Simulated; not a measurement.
# Magnetic state of RbGdS2 from several starts

Wanted: the moments of RbGdS2 and the energy of each order that was tried.

Calculated with an electronic-structure code; LDA with U = 6 eV on Gd f; plane-wave spin-polarised DFT, collinear, default PAW files, self-consistent single point.

In doubt: couplings from runs with rigid moments are approximate, which bears on exchange couplings and what follows from them.

## (1) The structure

It takes space group R-3m (No. 166, trigonal). The conventional cell has a = 4.110 Å, b = 4.110 Å, c = 22.900 Å, α = 90.00°, β = 90.00°, γ = 120.00°. Nearest to Rb lie 6 S at 3.32 Å. Gd has 6 S at 2.81 Å nearest. S has 3 Gd at 2.81 Å and 3 Rb at 3.32 Å nearest. Farther neighbours and most contacts between anions are not listed.

## (2) Start 1: ferro +

A self-consistent run from these starting moments shows which magnetic state they lead to.

All moments start parallel, the simplest order.

File input.yaml:

```yaml
crystal:
  lattice:
    - [2.055, 1.1864548032, 7.6333333333]
    - [-2.055, 1.1864548032, 7.6333333333]
    - [0.0, -2.3729096064, 7.6333333333]
  atoms:
    - { symbol: Rb, position: [0.0, 0.0, 0.0] }
    - { symbol: Gd, position: [0.5, 0.5, 0.5], spin: 7.0 }
    - { symbol: S, position: [0.232, 0.232, 0.232] }
    - { symbol: S, position: [0.768, 0.768, 0.768] }
magnetization:
  spin_polarized: true
kpoints:
  mp_grid: { grid: [10, 10, 10] }
hamiltonian:
  xc: lda
  hubbard: { sites: [{ species: Gd, l: f, u_eff: 6.0 }] }
scf:
  occupations: { method: fermi_dirac, width: 0.02 }
  lower_state_search: "off"
checkpoint:
  write: ground.run
  compress: false
  write_wavefunctions: false
  write_every: 100000
```

On the command line:

```sh
$ dft run input.yaml --threads 2 --pin off --max-ram 5120MiB --backend cpu --events-out ev --progress --plain --runs-dir out
```

Numbers of over 12 decimals in the logs are rounded to 6 here.

Output:

```text
basis.fft_grid_basis auto: the FFT boxes are laid along the combinations [[1, 0, -1], [0, 1, -1], [0, 0, 1]] of the cell's own vectors, 4.110, 4.110 and 7.994 Å long. The dense box has 30×30×54 points. Along the cell's own vectors, as sized, it would have 54×54×54, 3.24 times as many. Of the 12 symmetry operations that the crystal satisfies within crystal.symmetry.tolerance (time reversal apart; of a slab, those that [...]
Rb: projections on atomic orbitals take those of the free atom [Ar 3d10] 4s2 4p6 5s1, of charge +0.00 (hamiltonian.pseudopotentials.projection_atoms); the dataset's partial waves leave at most 2.5e-6 of an orbital's norm unspanned inside its sphere
Gd: projections on atomic orbitals take those of the free atom [Kr 4d10] 4f7 5s2 5p6 5d1 6s2, of charge +0.00 (hamiltonian.pseudopotentials.projection_atoms); the dataset's partial waves leave at most 2.5e-4 of an orbital's norm unspanned inside its sphere
S: projections on atomic orbitals take those of the free atom [Ne] 3s2 3p4, of charge +0.00 (hamiltonian.pseudopotentials.projection_atoms); the dataset's partial waves leave at most 1.6e-7 of an orbital's norm unspanned inside its sphere
Engine: dft, aarch64-unknown-linux-gnu
Pseudopotentials: kind: paw
Pseudopotential: Rb, paw, valence charge 9, recommended cutoff 420 eV (normal), Rb.paw
Pseudopotential: Gd, paw, valence charge 18, recommended cutoff 420 eV (normal), Gd.paw
Pseudopotential: S, paw, valence charge 6, recommended cutoff 420 eV (normal), S.paw
Functional definition: SPW92
  exchange = slater_x
  correlation = pw_c
Crystal: 4 atoms, lattice volume = 111.668 Å³
Basis set: ecut = 420 eV, 2197 PW (Γ), FFT grids on a1−a3, a2−a3, a3
Bands: 28, of which v1, the nominal top of the filled ones, is band 20 counted from 1 (19 counted from 0)
Symmetry: 12 space group operations
Space group: R-3m (ITA 166), of the structure as read, at distance tolerance 4.8e-5 Å
Magnetic group: BNS 166.97 (UNI 1327), of the structure as read, at distance tolerance 4.8e-5 Å
k-points: 116 of 1000
Non-local potential: Rb, projectors of the file, l = 0: 3, l = 1: 2, l = 2: 2
Non-local potential: Gd, projectors of the file, l = 0: 3, l = 1: 2, l = 2: 2, l = 3: 3
Non-local potential: S, projectors of the file, l = 0: 2, l = 1: 2, l = 2: 2
PAW form: soft (Blöchl's): semilocal exchange-correlation on the pseudo side does not see the compensation charge
PAW frozen core: Rb, regenerated for the run's functional, and the local potential with it (the file was generated under x = pbe(κ = 0.804, μ = 0.219515), c = pbe(β = 0.066725))
PAW frozen core: Gd, regenerated for the run's functional, and the local potential with it (the file was generated under x = pbe(κ = 0.804, μ = 0.219515), c = pbe(β = 0.066725))
PAW frozen core: S, regenerated for the run's functional, and the local potential with it (the file was generated under x = pbe(κ = 0.804, μ = 0.219515), c = pbe(β = 0.066725))
PAW one-centre angular grid: Rb, 110 points (default); XC on 64 Gauss nodes
PAW one-centre angular grid: Gd, 590 points (default); XC on 64 Gauss nodes
PAW one-centre angular grid: S, 110 points (default); XC on 64 Gauss nodes
Initial density: superposition of atomic densities (chi_scale 0.1, normalization cell, long waves kept (reshape's long-wave potential 0.08 eV rms))
Starting moments: Σ|m| = 7 μB on 1 of 4 sites
Initial wavefunctions: pseudopotential atomic-orbital guess
Functional: x = slater, c = lda
iter 1 solved again at ethr=1.63e-3 eV; its pass at ethr=3.10e-3 eV (dr2=6.36e-1 eV) is discarded
SCF iter   1: F=—  HF=-14041.208211 eV  |F-HF|=—  |Δ(HF+E_count)|=         —  Δρ=1.56e-1 (↑1.40e-1 ↓1.56e-1)  dr2=6.40e-1  dr2_m=2.22e1  M=7.000 μB ∫|m|=7.415 μB  β_m=1.00  ethr=1.63e-3  ⟨swp⟩=1.0  Hψ=38613  notcnv=0
preconditioner: auto → Resta (q_TF=auto, 2.290 Å⁻¹)  ε∞=4.4  [insulator: Δε(μ)=1.607 eV  Ē_g=10.791 eV  σ=0.020 eV  W_gap=1.00  n_scr=28 (ndim 8)  ℏωp=19.9 eV  f_vac=0.000  D(μ)=0.00/eV (n_scr^D=0)  ε∞_Penn≈4.4]
spin=Collinear: Resta preconditioning applied to the charge; magnetization (m = ρ↑ − ρ↓) channel mixes plain (no charge-response kernel on spin).
SCF iter   2: F=—  HF=-14037.780091 eV  |F-HF|=—  |Δ(HF+E_count)|=    3.43e0  Δρ=1.58e-2 (↑1.01e-2 ↓1.58e-2)  dr2=3.35e-1  dr2_m=8.47e-2  M=7.000 μB ∫|m|=7.261 μB  β_m=1.00  ethr=1.63e-3  ⟨swp⟩=2.8  Hψ=14176  notcnv=0  defer=22
SCF iter   3: F=—  HF=-14040.862054 eV  |F-HF|=—  |Δ(HF+E_count)|=    3.08e0  Δρ=2.27e-3 (↑2.21e-3 ↓2.27e-3)  dr2=2.12e-2  dr2_m=2.27e-4  M=7.000 μB ∫|m|=7.207 μB  β_m=0.30  ethr=8.60e-4  ⟨swp⟩=2.9  Hψ=14665  notcnv=0  defer=168
SCF iter   4: F=—  HF=-14042.497664 eV  |F-HF|=—  |Δ(HF+E_count)|=    1.64e0  Δρ=1.80e-3 (↑1.72e-3 ↓1.80e-3)  dr2=6.92e-3  dr2_m=1.63e-3  M=7.000 μB ∫|m|=7.201 μB  β_m=0.30  ethr=5.44e-5  ⟨swp⟩=3.7  Hψ=15506  notcnv=0  defer=237
SCF iter   5: F=—  HF=-14043.282959 eV  |F-HF|=—  |Δ(HF+E_count)|=   7.85e-1  Δρ=1.80e-3 (↑1.80e-3 ↓1.48e-3)  dr2=6.71e-4  dr2_m=2.57e-3  M=7.000 μB ∫|m|=7.196 μB  β_m=0.30  ethr=1.77e-5  ⟨swp⟩=3.1  Hψ=14241  notcnv=0  defer=244
SCF iter   6: F=—  HF=-14043.664664 eV  |F-HF|=—  |Δ(HF+E_count)|=   3.82e-1  Δρ=1.66e-3 (↑1.21e-3 ↓1.66e-3)  dr2=4.31e-4  dr2_m=2.02e-3  M=7.000 μB ∫|m|=7.190 μB  β_m=0.30  ethr=1.72e-6  ⟨swp⟩=2.6  Hψ=13480  notcnv=0  defer=246
SCF iter   7: F=—  HF=-14043.854208 eV  |F-HF|=—  |Δ(HF+E_count)|=   1.90e-1  Δρ=1.42e-3 (↑1.42e-3 ↓1.28e-3)  dr2=9.79e-5  dr2_m=1.84e-3  M=7.000 μB ∫|m|=7.187 μB  β_m=0.30  ethr=1.10e-6  ⟨swp⟩=2.5  Hψ=14504  notcnv=0  defer=251
SCF iter   8: F=—  HF=-14043.948280 eV  |F-HF|=—  |Δ(HF+E_count)|=   9.41e-2  Δρ=1.14e-3 (↑1.08e-3 ↓1.14e-3)  dr2=1.84e-5  dr2_m=1.25e-3  M=7.000 μB ∫|m|=7.185 μB  β_m=0.30  ethr=2.51e-7  ⟨swp⟩=2.5  Hψ=12616  notcnv=0  defer=252
SCF iter   9: F=—  HF=-14043.995458 eV  |F-HF|=—  |Δ(HF+E_count)|=   4.72e-2  Δρ=9.75e-4 (↑8.27e-4 ↓9.75e-4)  dr2=2.24e-5  dr2_m=8.29e-4  M=7.000 μB ∫|m|=7.183 μB  β_m=0.30  ethr=4.71e-8  ⟨swp⟩=3.0  Hψ=13705  notcnv=0  defer=252
SCF iter  10: F=—  HF=-14044.018912 eV  |F-HF|=—  |Δ(HF+E_count)|=   2.35e-2  Δρ=7.63e-4 (↑7.63e-4 ↓7.52e-4)  dr2=1.09e-6  dr2_m=5.87e-4  M=7.000 μB ∫|m|=7.182 μB  β_m=0.30  ethr=4.71e-8  ⟨swp⟩=2.7  Hψ=12500  notcnv=0  defer=252
Mixer restart at iter 10: flushing history
spin-set hold released at iteration 10 (site moments contracting): the magnetisation degrees of freedom join the quasi-Newton model from the next iteration; the mixer history was flushed
SCF iter  11: F=—  HF=-14044.030651 eV  |F-HF|=—  |Δ(HF+E_count)|=   1.17e-2  Δρ=6.06e-4 (↑6.06e-4 ↓6.04e-4)  dr2=9.52e-7  dr2_m=3.75e-4  M=7.000 μB ∫|m|=7.181 μB  β_m=0.65  ethr=2.78e-9  ⟨swp⟩=3.2  Hψ=16411  notcnv=0  defer=251
SCF iter  12: F=—  HF=-14044.042440 eV  |F-HF|=—  |Δ(HF+E_count)|=   1.18e-2  Δρ=1.66e-4 (↑1.66e-4 ↓7.30e-5)  dr2=1.07e-5  dr2_m=1.41e-5  M=7.000 μB ∫|m|=7.179 μB  β_m=0.73  ethr=2.44e-9  ⟨swp⟩=3.0  Hψ=17330  notcnv=0  defer=252
SCF iter  13: F=—  HF=-14044.042440 eV  |F-HF|=—  |Δ(HF+E_count)|=   2.95e-8  Δρ=4.07e-5 (↑1.75e-5 ↓4.07e-5)  dr2=1.03e-6  dr2_m=8.10e-7  M=7.000 μB ∫|m|=7.180 μB  β_m=0.74  ethr=2.44e-9  ⟨swp⟩=3.2  Hψ=14107  notcnv=0  defer=246
SCF iter  14: F=—  HF=-14044.042439 eV  |F-HF|=—  |Δ(HF+E_count)|=   7.74e-7  Δρ=2.38e-5 (↑2.38e-5 ↓6.32e-6)  dr2=5.62e-7  dr2_m=1.90e-7  M=7.000 μB ∫|m|=7.180 μB  β_m=0.69  ethr=2.44e-9  ⟨swp⟩=2.0  Hψ=11733  notcnv=0  defer=246
SCF iter  15: F=—  HF=-14044.042439 eV  |F-HF|=—  |Δ(HF+E_count)|=   2.16e-7  Δρ=1.15e-5 (↑1.15e-5 ↓2.77e-6)  dr2=1.21e-7  dr2_m=4.54e-8  M=7.000 μB ∫|m|=7.180 μB  β_m=0.85  ethr=1.44e-9  ⟨swp⟩=2.0  Hψ=8008  notcnv=0  defer=246
iter 16 met the thresholds in force, and the SCF goes on: an eigenvalue changes by 0.80 meV, over its tolerance of 0.50 meV (output.eigenvalues, Limitations)
SCF iter  16: F=-14044.042439 eV  HF=-14044.042439 eV  |F-HF|=1.58e-8  |Δ(HF+E_count)|=   7.45e-8  Δρ=2.66e-6 (↑2.66e-6 ↓8.55e-7)  dr2=9.84e-9  dr2_m=2.42e-9  M=7.000 μB ∫|m|=7.180 μB  β_m=0.92  ethr=2.56e-10  ⟨swp⟩=2.5  Hψ=12794  notcnv=0
SCF iter  17: F=-14044.042439 eV  HF=-14044.042439 eV  |F-HF|=1.60e-10  |Δ(HF+E_count)|=   4.61e-9  Δρ=3.80e-7 (↑3.80e-7 ↓9.77e-8)  dr2=1.00e-10  dr2_m=3.85e-11  M=7.000 μB ∫|m|=7.180 μB  ethr=2.52e-11  ⟨swp⟩=1.0  Hψ=18138  notcnv=0
SCF 1 converged in 17 iterations: F = -14044.042439 eV  dr2 = 1.00e-10
  greatest PAW one-centre occupation: 0.997 electrons in one spin orbital (limit 2), on the Gd atom at site 1 (counted from 0), in its partial waves of l = 0
SCF converged after 17 iterations
an eigenvalue changed by more than its tolerance at an iteration that met the thresholds in force, so the SCF went on 1 time: the last check found none over its tolerance
Magnetization: 7.0000 μB (23.0000 up, 16.0000 down)
Absolute magnetization: 7.1795 μB (∫|ρ↑−ρ↓|, with the PAW one-centre terms)
Spin contamination: 0.0105 ħ² per cell (⟨S²⟩ above its minimum at these occupations)
Per-site moments (μB) at R_I (Å): [(-0.00174623, 1.369076), (6.983295, 1.157143), (-0.036775, 1.157143), (-0.036775, 1.157143)]
Free energy (F): -14044.042439 eV
Harris-Foulkes:  -14044.042439 eV  (|F-HF|=1.60e-10)
Internal energy: -14044.042439 eV  (E = F + TS)
E sigma→0 (E₀):  -14044.042439 eV
Fermi energy:    7.122726 eV
--- Per-component energies (eV) ---
  E_band       = -186.603825
  E_kinetic    = 811.739453
  E_local      = -3660.436514  (includes V_loc(G=0)·N_el)
  E_nonlocal   = 528.762481
  E_hartree    = 1439.582397
  E_xc         = -554.976617
  E_vxc        = -566.975846  (∫ρ·V_xc dr)
  E_hubbard    = 0.117321  (on-site DFT+U / exact-exchange correction)
  E_vhub       = -20.867358  (the Hubbard potential's part of the band-sum identity)
  E_paw        = -9905.739555  (= ΣΔE_a)
  E_vpaw       = -157.991350  (= ΣTr[D̂ρ^β])
  E_aug_tail   = 0.000002  (compensation charges beyond the density's cutoff)
  E_ewald      = -2704.948094
  E_core_change = 1.856687  (= ΣΔE_core)
  E_smearing   = -0.000000  (= −TS)
  E_closure    = -0.000000  (closes the sum)
  Σ components = -14044.042439   (vs F -14044.042439, Δ=0.00e0)
Occupation matrices written to <dir>
```

Run time: 40 s. Hardware: 2 threads of Arm Neoverse V1, shared host; peak memory 0.86 GiB.

Site moment by atom:

```csv
atom,site moment (μB)
Rb1,0.00
Gd2,6.98
S3,-0.04
S4,-0.04
```

The run ends ferromagnetic, with moments up to 6.98 μB.

## (3) Start 2: antiferro q=(0,0,1/2) +−

Wavevectors q are in fractions of the reciprocal vectors of the first cell as typed.

Opposed moments come next; the k mesh has the same density, so that energies compare.

The cell is doubled to 8 atoms to hold this order.

input.yaml, the sections that differ from step 2:

```yaml
crystal:
  lattice:
    - [2.055, 1.1864548032, 7.6333333333]
    - [-2.055, 1.1864548032, 7.6333333333]
    - [0.0, -4.7458192128, 15.2666666666]
  atoms:
    - { symbol: Rb, position: [0.0, 0.0, 0.0] }
    - { symbol: Rb, position: [0.0, 0.0, 0.5] }
    - { symbol: Gd, position: [0.5, 0.5, 0.25], spin: 7.0 }
    - { symbol: Gd, position: [0.5, 0.5, 0.75], spin: -7.0 }
    - { symbol: S, position: [0.232, 0.232, 0.116] }
    - { symbol: S, position: [0.232, 0.232, 0.616] }
    - { symbol: S, position: [0.768, 0.768, 0.384] }
    - { symbol: S, position: [0.768, 0.768, 0.884] }
kpoints:
  mp_grid: { grid: [10, 10, 5] }
# magnetization, hamiltonian, scf, checkpoint: as in step 2
```

Output:

```text
[...]
Crystal: 8 atoms, lattice volume = 223.336 Å³
Basis set: ecut = 420 eV, 4387 PW (Γ), FFT grids on a1−a2, a2, −a1−a2+a3
Bands: 56, of which v1, the nominal top of the filled ones, is band 39 counted from 1 (38 counted from 0)
Symmetry: 4 space group operations
[...]
k-points: 141 of 500
[...]
Starting moments: Σ|m| = 14 μB on 2 of 8 sites
Starting magnetic order: antiferromagnet; a translation exchanges its spin sublattices: spin-degenerate at every k-point
[...]
SCF iter  17: F=-28088.086573 eV  HF=-28088.086573 eV  |F-HF|=1.29e-9  |Δ(HF+E_count)|=   2.83e-8  Δρ=3.40e-7 (↑3.40e-7 ↓3.40e-7)  dr2=5.22e-10  dr2_m=8.93e-11  M=0.000 μB ∫|m|=14.291 μB  ethr=5.41e-11  ⟨swp⟩=1.0  Hψ=20303  notcnv=0
SCF 1 converged in 17 iterations: F = -28088.086573 eV  dr2 = 5.22e-10
[...]
SCF converged after 17 iterations
[...]
Magnetization: 0.0000 μB (39.0000 up, 39.0000 down)
Absolute magnetization: 14.2907 μB (∫|ρ↑−ρ↓|, with the PAW one-centre terms)
[...]
Per-site moments (μB) at R_I (Å): [(3.761536876345794e-16, 1.369076), (-3.755269687879181e-16, 1.369076), (6.984908, 1.157143), (-6.984908, 1.157143), (-0.012096, 1.157143), (0.012096, 1.157143), (-0.012096, 1.157143), (0.012096, 1.157143)]
Free energy (F): -28088.086573 eV
[...]
Internal energy: -28088.086573 eV  (E = F + TS)
E sigma→0 (E₀):  -28088.086573 eV
Fermi energy:    7.156509 eV
[...]
Occupation matrices written to <dir>
```

It took 2.2 min on 2 threads; peak memory 2.5 GiB.

Site moment by atom:

```csv
atom,site moment (μB)
Rb1,0.00
Rb2,0.00
Gd3,6.98
Gd4,-6.98
S5,-0.01
S6,0.01
S7,-0.01
S8,0.01
```

The run ends antiferromagnetic, with moments up to 6.98 μB, 0.212 meV an atom below the first run in free energy.

## (4) The states side by side

Lowest of the starts tried; no proof of the ground state. Ranking, by row:

```csv
typed order,final state,order kept,energy over the lowest (meV an atom),energy (meV a magnetic atom),largest moment (μB),net moment (μB a cell),atoms
"antiferro q=(0,0,1/2) +-",antiferromagnetic,yes,0,0,6.985,0,8
ferro +,ferromagnetic,yes,0.212,0.847,6.983,7,4
```

## (5) What came out

```
lowest state found                : antiferromagnetic (typed antiferro q=(0,0,1/2) +−)
largest site moment in that state : 6.98 μB
net moment a cell in that state   : 0 μB
next state                        : ferromagnetic, 0.847 meV a magnetic atom higher
```

What this shows: Of the runs that finished, the antiferromagnetic state from the start «antiferro q=(0,0,1/2) +−» lies lowest, with moments up to 6.98 μB, 0.85 meV a magnetic atom below the next, a ferromagnetic state. The two lowest states lie so close that the mesh, the functional or spin–orbit coupling could swap them. The moments on Gd change by no more than 1 % between the orders, so they keep their size. A coupling run on the lowest state with moments reads a negative rotation (-0.27 meV a cell at q = (0.20, -0.50, -0.40) of its cell, a point of a coarse mesh), so another order, collinear or not, may lie lower; for orders in the ranking the self-consistent energies outweigh this reading.

Caveats: Only 2 distinct end states were reached, which is no proof of the ground state: further patterns and wavevectors are not in the ranking. The cell is a database entry; whether it is the phase that this substance takes at low temperature was not checked, so the results belong to this structure alone. The program's own search for lower states was off in the run that this rests on. The 4f shell is half filled, so it carries no orbital moment to first order.

[Logs and program files are shortened in this print: banners, set-up blocks, solver, clock and traceback lines can be left out without a mark of their own.]

[Logs are printed without paths, hosts, clocks, repeated set-up lines and the standing remarks that a program may print on its own settings, such as how far it seeks lower states.]

[Hosts, paths, dates, database ids (printed as entryN), source tags and the programs' standing remarks are cut or masked in the printed files.]

[Where a cell is said to come from a database of computed structures, the database is the Materials Project.]
